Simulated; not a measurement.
# TaC (Fm-3m) at temperature and pressure

How does compression alter the response of TaC to heat?

Program: an electronic-structure code. Level of theory: DFT RPBE, scalar-relativistic, plane waves, PAW. Results are calculated unless marked as measured.

The database entry behind the starting cell differs from later determinations by our own check (0.1 to 0.3 % short, probably kX units), so it need not match the best structure at ambient conditions.

### 1. The structure

Symmetry: Fm-3m, No. 225, cubic system. Conventional cell: a = 4.446 Å, b = 4.446 Å, c = 4.446 Å, α = 90.00°, β = 90.00°, γ = 90.00°. Nearest to Ta lie 6 C at 2.22 Å. Nearest to C lie 6 Ta at 2.22 Å. Farther neighbours are not listed.

### 2. Probe on a coarse mesh

A cheap single point shows whether the cell is a metal or an insulator and how far it is from rest; that sets the k-mesh and the occupations of what follows.

input.yaml

```yaml
crystal:
  lattice:
    - [0.0, 2.223, 2.223]
    - [2.223, 0.0, 2.223]
    - [2.223, 2.223, 0.0]
  atoms:
    - { symbol: Ta, position: [0.0, 0.0, 0.0] }
    - { symbol: C, position: [0.5, 0.5, 0.5] }
kpoints:
  mp_grid: { grid: [8, 8, 8] }
hamiltonian:
  xc: rpbe
scf:
  occupations: { method: gaussian, width: 0.1 }
output:
  forces: true
  stress: true
  eigenvalues: true
```

Launch:

```
dft run input.yaml --threads 4 --pin off --max-ram 8192MiB --backend cpu --events-out ev --progress --plain --runs-dir out
```

Numbers of over 12 decimals in the logs are rounded to 6 here.

The log of the run:

```text
Engine: dft, aarch64-unknown-linux-gnu
Pseudopotentials: kind: paw
Pseudopotential: Ta, paw, valence charge 13, recommended cutoff 420 eV (normal), Ta.paw
Pseudopotential: C, paw, valence charge 4, recommended cutoff 420 eV (normal), C.paw
Functional definition: RPBE
  parameter kappa = 0.804
  parameter beta = 0.066725
  exchange = rpbe_x(kappa = kappa, mu = beta*pi^2/3)
  correlation = pbe_c(beta = beta)
Crystal: 2 atoms, lattice volume = 21.971 Å³
Basis set: ecut = 420 eV, 411 PW (Γ), exchange–correlation on 48×48×48 points (8 copies of the dense FFT grid, shifted against one another)
Bands: 13, of which v1, the nominal top of the filled ones, is band 9 counted from 1 (8 counted from 0)
Symmetry: 48 space group operations
Space group: Fm-3m (ITA 225), of the structure as read, at distance tolerance 2.8e-5 Å
k-points: 29 of 512
Non-local potential: Ta, projectors of the file, l = 0: 3, l = 1: 2, l = 2: 2, l = 3: 1
Non-local potential: C, projectors of the file, l = 0: 2, l = 1: 2, l = 2: 1
PAW form: soft (Blöchl's): semilocal exchange-correlation on the pseudo side does not see the compensation charge
PAW frozen core: Ta, regenerated for the run's functional, and the local potential with it (the file was generated under x = pbe(κ = 0.804, μ = 0.219515), c = pbe(β = 0.066725))
PAW frozen core: C, regenerated for the run's functional, and the local potential with it (the file was generated under x = pbe(κ = 0.804, μ = 0.219515), c = pbe(β = 0.066725))
PAW one-centre angular grid: Ta, 590 points (default); XC on 64 Gauss nodes
PAW one-centre angular grid: C, 110 points (default); XC on 64 Gauss nodes
Initial density: superposition of atomic densities (neutral atoms: chi_scale 0, normalization atom), corrected by the library's trained network
Initial wavefunctions: pseudopotential atomic-orbital guess
Functional: x = rpbe, c = pbe(β = 0.066725)
SCF iter   1: F=—  HF=-10198.142475 eV  |F-HF|=—  |Δ(HF+E_count)|=         —  Δρ=2.76e-3  dr2=6.50e-4  ethr=1.77e-3  ⟨swp⟩=5.5  Hψ=1979  notcnv=0
preconditioner: auto → none  [insulator: Δε(μ)=0.367 eV  Ē_g=10.427 eV  σ=0.100 eV  W_gap=0.80  n_scr=8 (ndim 8)  ℏωp=23.8 eV  f_vac=0.000  D(μ)=1.01/eV (n_scr^D=14)  ε∞_Penn≈6.2]
SCF iter   2: F=—  HF=-10198.142621 eV  |F-HF|=—  |Δ(HF+E_count)|=   1.45e-4  Δρ=1.44e-3  dr2=2.04e-4  ethr=3.82e-6  ⟨swp⟩=2.2  Hψ=778  notcnv=0
SCF iter   3: F=—  HF=-10198.142682 eV  |F-HF|=—  |Δ(HF+E_count)|=   6.13e-5  Δρ=2.03e-4  dr2=5.77e-6  ethr=1.20e-6  ⟨swp⟩=2.1  Hψ=498  notcnv=0
SCF iter   4: F=—  HF=-10198.142684 eV  |F-HF|=—  |Δ(HF+E_count)|=   2.23e-6  Δρ=6.39e-5  dr2=3.27e-7  ethr=3.40e-8  ⟨swp⟩=2.2  Hψ=595  notcnv=0
iter 5 did not close the SCF: its close was put off for the readings that it lacked (scf_convergence_deferred on its scf_iter line)
SCF iter   5: F=-10198.142684 eV  HF=-10198.142684 eV  |F-HF|=1.26e-9  |Δ(HF+E_count)|=   9.91e-8  Δρ=4.99e-6  dr2=1.87e-9  ethr=1.92e-9  ⟨swp⟩=2.5  Hψ=609  notcnv=0
SCF iter   6: F=-10198.142684 eV  HF=-10198.142684 eV  |F-HF|=9.09e-12  |Δ(HF+E_count)|=   1.62e-9  Δρ=8.56e-7  dr2=5.91e-11  ethr=1.10e-11  ⟨swp⟩=2.2  Hψ=1239  notcnv=0
SCF 1 converged in 6 iterations: F = -10198.142684 eV  dr2 = 5.91e-11
  greatest PAW one-centre occupation: 0.999 electrons in one spin orbital (limit 2), on the Ta atom at site 0 (counted from 0), in its partial waves of l = 0
SCF converged after 6 iterations
Free energy (F): -10198.142684 eV
Harris-Foulkes:  -10198.142684 eV  (|F-HF|=9.09e-12)
Internal energy: -10198.137590 eV  (E = F + TS)
E sigma→0 (E₀):  -10198.140137 eV
Entropy (-TS):   -0.005095 eV (-2.547 meV/atom)
Fermi energy:    20.472881 eV
--- Per-component energies (eV) ---
  E_band       = -60.757466
  E_kinetic    = 457.755829
  E_local      = -547.189824  (includes V_loc(G=0)·N_el)
  E_nonlocal   = 39.648897
  E_hartree    = 186.965130
  E_xc         = -268.791830
  E_vxc        = -266.105681  (∫ρ·V_xc dr)
  E_paw        = -8509.385266  (= ΣΔE_a)
  E_vpaw       = -118.797239  (= ΣTr[D̂ρ^β])
  E_aug_tail   = 0.000142  (compensation charges beyond the density's cutoff)
  E_ewald      = -1557.098026
  E_core_change = -0.042641  (= ΣΔE_core)
  E_smearing   = -0.005095  (= −TS)
  E_closure    = 0.000000  (closes the sum)
  Σ components = -10198.142684   (vs F -10198.142684, Δ=0.00e0)
--- Forces (eV/Å), atoms counted from 1 ---
  atom   1  Ta    -0.00000000     0.00000000     0.00000000
  atom   2  C      0.00000000    -0.00000000    -0.00000000
  max |Σ_I F_I| component: 3.88e-30 eV/Å
--- Stress (GPa, compression-positive) ---
       11.082298       0.000000      -0.000000
       -0.000000      11.082298      -0.000000
       -0.000000      -0.000000      11.082298
  P = ⅓ Tr σ = 11.0823 GPa (110.823 kbar)
--- Band table (eV; the first three rows and the last of 29) ---
  k-point 0: bands = [... 5 lower, 18.9309, 18.9309, 18.9309, 19.7670, 19.7670, 19.7670, 20.9345, 20.9345]
  k-point 1: bands = [... 5 lower, 17.2728, 17.7819, 17.7819, 19.6000, 19.6000, 20.5641, 23.1218, 23.1218]
  k-point 2: bands = [... 5 lower, 14.9912, 16.1328, 16.1328, 20.7107, 20.7107, 21.2949, 26.0856, 26.0856]
  k-point 28: bands = [... 5 lower, 14.9384, 15.2282, 15.2282, 21.8960, 21.8960, 24.4368, 25.3090, 26.7030]
```

The job ended after 0.38 s (4 threads of Arm Neoverse V2, shared host; peak memory 0.27 GiB).

Numbers from this step:

```yaml
pressure: 11.08 GPa
volume_per_atom: 10.99 Å³
gap_on_the_k_mesh: 0 eV
```

The start is under 11 GPa at this level and looks like a metal on this mesh.

### 3. A loose first relaxation

The start is far from rest, so a relaxation with loose thresholds first brings it near the minimum.

input.yaml: that of step 2 with these lines changed.

```diff
@@ -18 +18,6 @@
   eigenvalues: true
+relax:
+  adjacent_minimum: "off"
+  f_tol: 0.05
+  max_steps: 80
+  cell: { stress_tol: 0.5 }
```

The log of the run:

```text
[...]
Crystal: 2 atoms, lattice volume = 21.971 Å³
Basis set: ecut = 420 eV, 411 PW (Γ), exchange–correlation on 48×48×48 points (8 copies of the dense FFT grid, shifted against one another)
Bands: 13, of which v1, the nominal top of the filled ones, is band 9 counted from 1 (8 counted from 0)
Symmetry: 48 space group operations
[...]
k-points: 29 of 512
[...]
SCF iter   1: F=—  HF=-10198.142475 eV  |F-HF|=—  |Δ(HF+E_count)|=         —  Δρ=2.76e-3  dr2=6.50e-4  ethr=1.77e-3  ⟨swp⟩=5.5  Hψ=1979  notcnv=0
[...]
SCF iter   6: F=-10198.142684 eV  HF=-10198.142684 eV  |F-HF|=9.09e-12  |Δ(HF+E_count)|=   1.62e-9  Δρ=8.56e-7  dr2=5.91e-11  ethr=1.10e-11  ⟨swp⟩=2.2  Hψ=1239  notcnv=0
SCF 1 converged in 6 iterations: F = -10198.142684 eV  dr2 = 5.91e-11
[...]
relax step   1: F+E_penalty+E_count = -10198.14268417 eV  Δ(F+E_penalty+E_count) = +0.000e0 eV  max|allowed force component| = 6.212e-30 eV/Å  Δτ_max = 0.0000 Å  P = +11.082 GPa  Ω = 21.971 Å³  (6 SCF iters, dr2 threshold 1.00e-7 eV, accepted)
Crystal: 2 atoms, lattice volume = 23.110 Å³
Basis set: ecut = 420 eV, 459 PW (Γ), exchange–correlation on 48×48×48 points (8 copies of the dense FFT grid, shifted against one another)
[...]
iter 1 solved again at ethr=1.49e-4 eV; its pass at ethr=3.10e-3 eV (dr2=2.53e-2 eV) is discarded
[...]
SCF iter   6: F=-10198.158477 eV  HF=-10198.158477 eV  |F-HF|=3.51e-10  |Δ(HF+E_count)|=   4.39e-9  Δρ=1.37e-6  dr2=4.63e-10  ethr=5.26e-11  ⟨swp⟩=1.9  Hψ=1192  notcnv=0
SCF 2 converged in 6 iterations: F = -10198.158477 eV  dr2 = 4.63e-10
relax step   2: F+E_penalty+E_count = -10198.15847652 eV  Δ(F+E_penalty+E_count) = -1.579e-2 eV  max|allowed force component| = 2.227e-30 eV/Å  Δτ_max = 0.0000 Å  P = -5.370 GPa  Ω = 23.110 Å³  energy of the carried Pulay correction = -1.983e-3 eV  (6 SCF iters, dr2 threshold 2.00e-7 eV, accepted)
Crystal: 2 atoms, lattice volume = 22.725 Å³
[...]
SCF iter   6: F=-10198.166008 eV  HF=-10198.166008 eV  |F-HF|=1.98e-10  |Δ(HF+E_count)|=  1.46e-10  Δρ=1.13e-6  dr2=2.83e-10  ethr=2.73e-11  ⟨swp⟩=1.4  Hψ=1016  notcnv=0
SCF 3 converged in 6 iterations: F = -10198.166008 eV  dr2 = 2.83e-10
relax step   3: F+E_penalty+E_count = -10198.16600761 eV  Δ(F+E_penalty+E_count) = -7.531e-3 eV  max|allowed force component| = 2.334e-30 eV/Å  Δτ_max = 0.0000 Å  P = -0.285 GPa  Ω = 22.725 Å³  energy of the carried Pulay correction = -1.325e-3 eV  (6 SCF iters, dr2 threshold 2.00e-7 eV, accepted)
[...]
SCF iter   6: F=-10198.167589 eV  HF=-10198.167589 eV  |F-HF|=1.82e-12  |Δ(HF+E_count)|=  7.28e-12  Δρ=6.42e-9  dr2=5.15e-15  ethr=1.00e-12  ⟨swp⟩=1.3  Hψ=881  notcnv=0
SCF 4 converged in 6 iterations: F = -10198.167589 eV  dr2 = 5.15e-15
relax step   4: F+E_penalty+E_count = -10198.16758947 eV  Δ(F+E_penalty+E_count) = -1.582e-3 eV  max|allowed force component| = 2.498e-30 eV/Å  Δτ_max = 0.0000 Å  P = -0.207 GPa  Ω = 22.725 Å³  stress off target by 2.07e-1 GPa  SCF on the basis re-selected at this cell (its energy is not comparable with the rows above)  (6 SCF iters)
basis re-selected at this cell: Δ(F+E_penalty+E_count) = -1.582e-3 eV, ΔP = +0.078 GPa vs the last step (what re-selecting the basis moved, of the pressure what is left beyond the Pulay correction that the steps carried, after the strain that the cell walked since its last selection, with what the two solves' SCF thresholds leave and, on support functions, any second-order correction that the steps lacked; it is no m [...]
SCF converged after 6 iterations
Free energy (F): -10198.167589 eV
[...]
Internal energy: -10198.162524 eV  (E = F + TS)
E sigma→0 (E₀):  -10198.165057 eV
Entropy (-TS):   -0.005066 eV (-2.533 meV/atom)
Fermi energy:    19.736132 eV
[...]
--- Stress (GPa, compression-positive) ---
       -0.206836      -0.000000      -0.000000
       -0.000000      -0.206836       0.000000
       -0.000000       0.000000      -0.206836
  P = ⅓ Tr σ = -0.2068 GPa (-2.068 kbar)
--- Band table (eV; the first three rows and the last of 29) ---
  k-point 0: bands = [... 5 lower, 18.2674, 18.2674, 18.2674, 19.0623, 19.0623, 19.0623, 20.1720, 20.1720]
  k-point 1: bands = [... 5 lower, 16.6395, 17.1421, 17.1421, 18.9075, 18.9075, 19.8271, 22.2872, 22.2872]
  k-point 2: bands = [... 5 lower, 14.3896, 15.5467, 15.5467, 19.9695, 19.9695, 20.5257, 25.1377, 25.1377]
  k-point 28: bands = [... 5 lower, 14.3587, 14.6018, 14.6018, 21.1098, 21.1098, 23.4987, 24.3127, 25.6105]
--- Relaxed structure (3 steps of the walk, 3 accepted, 1 SCFs on fresh bases) ---
  F+E_penalty+E_count = -10198.16758947 eV   max|allowed force component| = 2.498e-30 eV/Å   (the final SCF, on the basis selected at the relaxed cell)
  cell:  # Å, volume = 22.7251 Å³
    - [0, 2.248151, 2.248151]
    - [2.248151, 0, 2.248151]
    - [2.248151, 2.248151, 0]
  atoms:
    - { symbol: Ta, position: [0, 0, 0] }
    - { symbol: C, position: [0.5, 0.5, 0.5] }
```

It took 1.1 s on 4 threads; peak memory 0.28 GiB; 3.1 s of CPU time.

Relaxation path:

```csv
step,energy less that of the first step (eV),largest force component (eV/Å),pressure (GPa),volume (Å³)
1,0.0000,0.0000,11.08,21.97
2,-0.0158,0.0000,-5.37,23.11
3,-0.0233,0.0000,-0.29,22.73
4*,-0.0249,0.0000,-0.21,22.73
```

Relaxation steps marked * repeat the geometry before them on a plane-wave basis chosen anew for their cell, so energy and pressure can jump there.

The run keeps the 48 symmetry operations that it works with, so distortions that break them were not tested.

```csv
"conventional cell, symmetrised",before,after,change
a (Å),4.446,4.496,+1.1 %
b (Å),4.446,4.496,+1.1 %
c (Å),4.446,4.496,+1.1 %
volume (Å³/atom),10.99,11.36,+3.4 %
```

Final coordinates:

```cif
data_structure
_symmetry_space_group_name_H-M 'P 1'
_symmetry_Int_Tables_number 1
_cell_length_a 3.1794
_cell_length_b 3.1794
_cell_length_c 3.1794
_cell_angle_alpha 60.000
_cell_angle_beta 60.000
_cell_angle_gamma 60.000
_cell_volume 22.73
loop_
_atom_site_label
_atom_site_type_symbol
_atom_site_fract_x
_atom_site_fract_y
_atom_site_fract_z
_atom_site_occupancy
Ta1 Ta 0.00000 0.00000 0.00000 1
C2 C 0.50000 0.50000 0.50000 1
```

This step gave:

```yaml
pressure: -0.2068 GPa
volume_per_atom: 11.36 Å³
```

The relaxation ends with a pressure of -0.21 GPa.

### 4. Relaxation

The vibrations must be taken about the equilibrium of this functional, not about the starting cell, so the structure is relaxed.

input.yaml

```yaml
crystal:
  lattice:
    - [0.0, 2.2481510237, 2.2481510237]
    - [2.2481510237, 0.0, 2.2481510237]
    - [2.2481510237, 2.2481510237, 0.0]
  atoms:
    - { symbol: Ta, position: [0.0, 0.0, 0.0] }
    - { symbol: C, position: [0.5, 0.5, 0.5] }
kpoints:
  mp_grid: { grid: [16, 16, 16] }
hamiltonian:
  xc: rpbe
scf:
  occupations: { method: gaussian, width: 0.1 }
output:
  forces: true
  stress: true
  eigenvalues: true
  write_density: true
  write_potential: true
  elf: true
  volumetric_format: npy
relax:
  adjacent_minimum: "off"
  f_tol: 0.005
  max_steps: 80
  cell: { stress_tol: 0.05 }
```

The log of the run:

```text
[...]
Crystal: 2 atoms, lattice volume = 22.725 Å³
Basis set: ecut = 420 eV, 459 PW (Γ), exchange–correlation on 48×48×48 points (8 copies of the dense FFT grid, shifted against one another)
Bands: 13, of which v1, the nominal top of the filled ones, is band 9 counted from 1 (8 counted from 0)
Symmetry: 48 space group operations
[...]
k-points: 145 of 4096
[...]
SCF iter   1: F=—  HF=-10198.174486 eV  |F-HF|=—  |Δ(HF+E_count)|=         —  Δρ=2.83e-3  dr2=7.90e-4  ethr=1.77e-3  ⟨swp⟩=5.6  Hψ=9889  notcnv=0
[...]
SCF iter   6: F=-10198.174525 eV  HF=-10198.174525 eV  |F-HF|=4.55e-11  |Δ(HF+E_count)|=   1.63e-8  Δρ=1.35e-6  dr2=1.57e-10  ethr=4.24e-11  ⟨swp⟩=6.0  Hψ=9798  notcnv=0
SCF 1 converged in 6 iterations: F = -10198.174525 eV  dr2 = 1.57e-10
[...]
relax step   1: F+E_penalty+E_count = -10198.17452547 eV  Δ(F+E_penalty+E_count) = +0.000e0 eV  max|allowed force component| = 3.583e-30 eV/Å  Δτ_max = 0.0000 Å  P = -0.282 GPa  Ω = 22.725 Å³  (6 SCF iters, dr2 threshold 1.00e-7 eV, accepted)
Crystal: 2 atoms, lattice volume = 22.692 Å³
[...]
SCF iter   6: F=-10198.174591 eV  HF=-10198.174591 eV  |F-HF|=5.46e-12  |Δ(HF+E_count)|=  5.46e-12  Δρ=9.34e-8  dr2=1.93e-12  ethr=1.00e-12  ⟨swp⟩=4.7  Hψ=7714  notcnv=0
SCF 2 converged in 6 iterations: F = -10198.174591 eV  dr2 = 1.93e-12
relax step   2: F+E_penalty+E_count = -10198.17459073 eV  Δ(F+E_penalty+E_count) = -6.526e-5 eV  max|allowed force component| = 3.188e-30 eV/Å  Δτ_max = 0.0000 Å  P = +0.177 GPa  Ω = 22.692 Å³  energy of the carried Pulay correction = +5.439e-5 eV  (6 SCF iters, dr2 threshold 1.98e-7 eV, accepted)
Crystal: 2 atoms, lattice volume = 22.705 Å³
[...]
SCF iter   6: F=-10198.174577 eV  HF=-10198.174577 eV  |F-HF|=0.00e0  |Δ(HF+E_count)|=  3.64e-12  Δρ=3.68e-8  dr2=2.98e-13  ethr=1.00e-12  ⟨swp⟩=4.0  Hψ=7432  notcnv=0
SCF 3 converged in 6 iterations: F = -10198.174577 eV  dr2 = 2.98e-13
relax step   3: F+E_penalty+E_count = -10198.17457679 eV  Δ(F+E_penalty+E_count) = +1.394e-5 eV  max|allowed force component| = 1.446e-30 eV/Å  Δτ_max = 0.0000 Å  P = -0.000 GPa  Ω = 22.705 Å³  energy of the carried Pulay correction = +3.340e-5 eV  (6 SCF iters, accepted)
[...]
SCF iter   1: F=—  HF=-10198.174544 eV  |F-HF|=—  |Δ(HF+E_count)|=         —  Δρ=3.77e-6  dr2=9.26e-10  ethr=6.50e-8  ⟨swp⟩=3.2  Hψ=14904  notcnv=0
eigensolver tolerance schedule: the retry pair's looser diagonalisation over-reported the residual by 11940.99 of it (diagonalisation noise at 0.33 of the residual, at the tolerance the schedule requests for it); recorded, not acted on — ethr = c·dr2/N_el stays at c = 1.0e-1
SCF iter   2: F=—  HF=-10198.174542 eV  |F-HF|=—  |Δ(HF+E_count)|=   2.08e-6  Δρ=1.83e-6  dr2=1.37e-10  ethr=5.45e-12  ⟨swp⟩=3.2  Hψ=3669  notcnv=0
[...]
SCF iter   8: F=-10198.174542 eV  HF=-10198.174542 eV  |F-HF|=0.00e0  |Δ(HF+E_count)|=    0.00e0  Δρ=2.16e-10  dr2=1.32e-17  ethr=1.00e-12  ⟨swp⟩=1.8  Hψ=4592  notcnv=0
SCF 4 converged in 8 iterations: F = -10198.174542 eV  dr2 = 1.32e-17
relax step   4: F+E_penalty+E_count = -10198.17454155 eV  Δ(F+E_penalty+E_count) = +3.524e-5 eV  max|allowed force component| = 1.545e-30 eV/Å  Δτ_max = 0.0000 Å  P = -0.002 GPa  Ω = 22.705 Å³  stress off target by 2.06e-3 GPa  SCF on the basis re-selected at this cell (its energy is not comparable with the rows above)  (8 SCF iters)
basis re-selected at this cell: Δ(F+E_penalty+E_count) = +3.524e-5 eV, ΔP = -0.002 GPa vs the last step (what re-selecting the basis moved, of the pressure what is left beyond the Pulay correction that the steps carried, after the strain that the cell walked since its last selection, with what the two solves' SCF thresholds leave and, on support functions, any second-order correction that the steps lacked; it is no m [...]
SCF converged after 8 iterations
Free energy (F): -10198.174542 eV
[...]
Internal energy: -10198.172881 eV  (E = F + TS)
E sigma→0 (E₀):  -10198.173711 eV
Entropy (-TS):   -0.001661 eV (-0.830 meV/atom)
Fermi energy:    19.547174 eV
[...]
--- Stress (GPa, compression-positive) ---
       -0.002056      -0.000000      -0.000000
       -0.000000      -0.002056       0.000000
       -0.000000       0.000000      -0.002056
  P = ⅓ Tr σ = -0.0021 GPa (-0.021 kbar)
--- Band table (eV; the first three rows and the last of 145) ---
  k-point 0: bands = [... 5 lower, 18.2869, 18.2869, 18.2869, 19.0772, 19.0772, 19.0772, 20.1949, 20.1949]
  k-point 1: bands = [... 5 lower, 17.6824, 18.0178, 18.0178, 18.7488, 18.7488, 19.4424, 21.0048, 21.0048]
  k-point 2: bands = [... 5 lower, 16.6557, 17.1582, 17.1582, 18.9275, 18.9275, 19.8458, 22.3095, 22.3095]
  k-point 144: bands = [... 5 lower, 14.3727, 14.6178, 14.6178, 21.1308, 21.1308, 23.5272, 24.3414, 25.6416]
--- Relaxed structure (3 steps of the walk, 3 accepted, 1 SCFs on fresh bases) ---
[...]
cell:  # Å, volume = 22.7048 Å³
    - [0, 2.247480, 2.247480]
    - [2.247480, 0, 2.247480]
    - [2.247480, 2.247480, 0]
  atoms:
    - { symbol: Ta, position: [0, 0, 0] }
    - { symbol: C, position: [0.5, 0.5, 0.5] }
```

Run time: 3.1 s. Hardware: 4 threads; peak memory 0.35 GiB; 11 s of CPU time.

Little changed from the start: no atom moved by 0.005 Å and no cell edge by 0.1 %.

This step gave:

```yaml
pressure: -0.002056 GPa
volume_per_atom: 11.35 Å³
```

ELF in the ac plane of the conventional cell at fractional y = 0.000, with atoms of Ta and C within 0.2 Å of it. It is the smooth field of the valence electrons, not physical close to the nuclei.

Ten even steps from '0' (0.12) to '9' (0.76), each cell a mean:
```
38627942793385
88316999983168
42014677752013
33321122112233
99730367511589
68932886851797
06934830672792
27933853862794
99831688831699
77520134201467
21122333332112
75115899973036
68517976893288
06727920693483
```
Columns run along a (4.5 Å), rows up along c (4.5 Å), edges of the conventional cell, whose origin can differ from the input's. Atoms in or near the plane, at fractional coordinates: Ta at (0.00, 0.00), Ta at (0.50, 0.50), C at (0.50, 0.00), C at (0.00, 0.50).

Electrostatic potential energy in the ac plane of the conventional cell at fractional y = 0.000, with atoms of Ta and C within 0.2 Å of it. With pseudopotentials it is smooth inside the atoms' cores, unlike the true potential.

Values in eV, 14 rows by 14 columns, each cell a mean:
```
-61 -43 -14   7  14  -3 -41 -51 -23  10  12  -2 -27 -55
-32 -20  -3  12  17  12  -3  -9   5  16  15   6 -11 -27
 -4   1  10  16  18  17  14  13  15  18  18  14   6  -2
 11  14  17  18  16  12   7   5   9  14  17  18  15  12
  7  13  17  17  10  -3 -14 -16  -9   4  14  18  16  10
-31  -9  13  14   1 -20 -43 -49 -32  -9   9  15   5 -23
-63 -31   7  11  -4 -32 -61 -64 -49 -16   5  13  -9 -51
-51 -23  10  12  -2 -27 -55 -61 -43 -14   7  14  -3 -41
 -9   5  16  15   6 -11 -27 -32 -20  -3  12  17  12  -3
 13  15  18  18  14   6  -2  -4   1  10  16  18  17  14
  5   9  14  17  18  15  12  11  14  17  18  16  12   7
-16  -9   4  14  18  16  10   7  13  17  17  10  -3 -14
-49 -32  -9   9  15   5 -23 -31  -9  13  14   1 -20 -43
-64 -49 -16   5  13  -9 -51 -63 -31   7  11  -4 -32 -61
```
Columns run along a (4.5 Å; values clipped at the 3rd and 97th percentile), rows up along c (4.5 Å), edges of the conventional cell, whose origin can differ from the input's. Atoms in or near the plane, at fractional coordinates: Ta at (0.00, 0.00), Ta at (0.50, 0.50), C at (0.50, 0.00), C at (0.00, 0.50).

Valence density in the ac plane of the conventional cell at fractional y = 0.000, with atoms of Ta and C within 0.2 Å of it. It is the smooth field of the valence electrons, not physical close to the nuclei.

Ten even steps from '0' (0.2 e/Å³) to '9' (4.4 e/Å³), each cell a mean:
```
99400233210179
85100122100037
21000001000001
00000000000000
11000144300001
32101599830012
33102898940123
32101799940023
21000378510012
10000012100000
00000000000000
43000011100014
98300123210159
89401233310289
```
Columns run along a (4.5 Å), rows up along c (4.5 Å), edges of the conventional cell, whose origin can differ from the input's. Atoms in or near the plane, at fractional coordinates: Ta at (0.00, 0.00), Ta at (0.50, 0.50), C at (0.50, 0.00), C at (0.00, 0.50).

(Part 1 of 4 ends here.)

[Logs are printed without paths, hosts, clocks, repeated set-up lines and the standing remarks that a program may print on its own settings, such as how far it seeks lower states.]

[Hosts, paths, dates, database ids (printed as entryN), source tags and the programs' standing remarks are cut or masked in the printed files.]

[A step with changed settings may run another functional than the one named; its input shows which.]
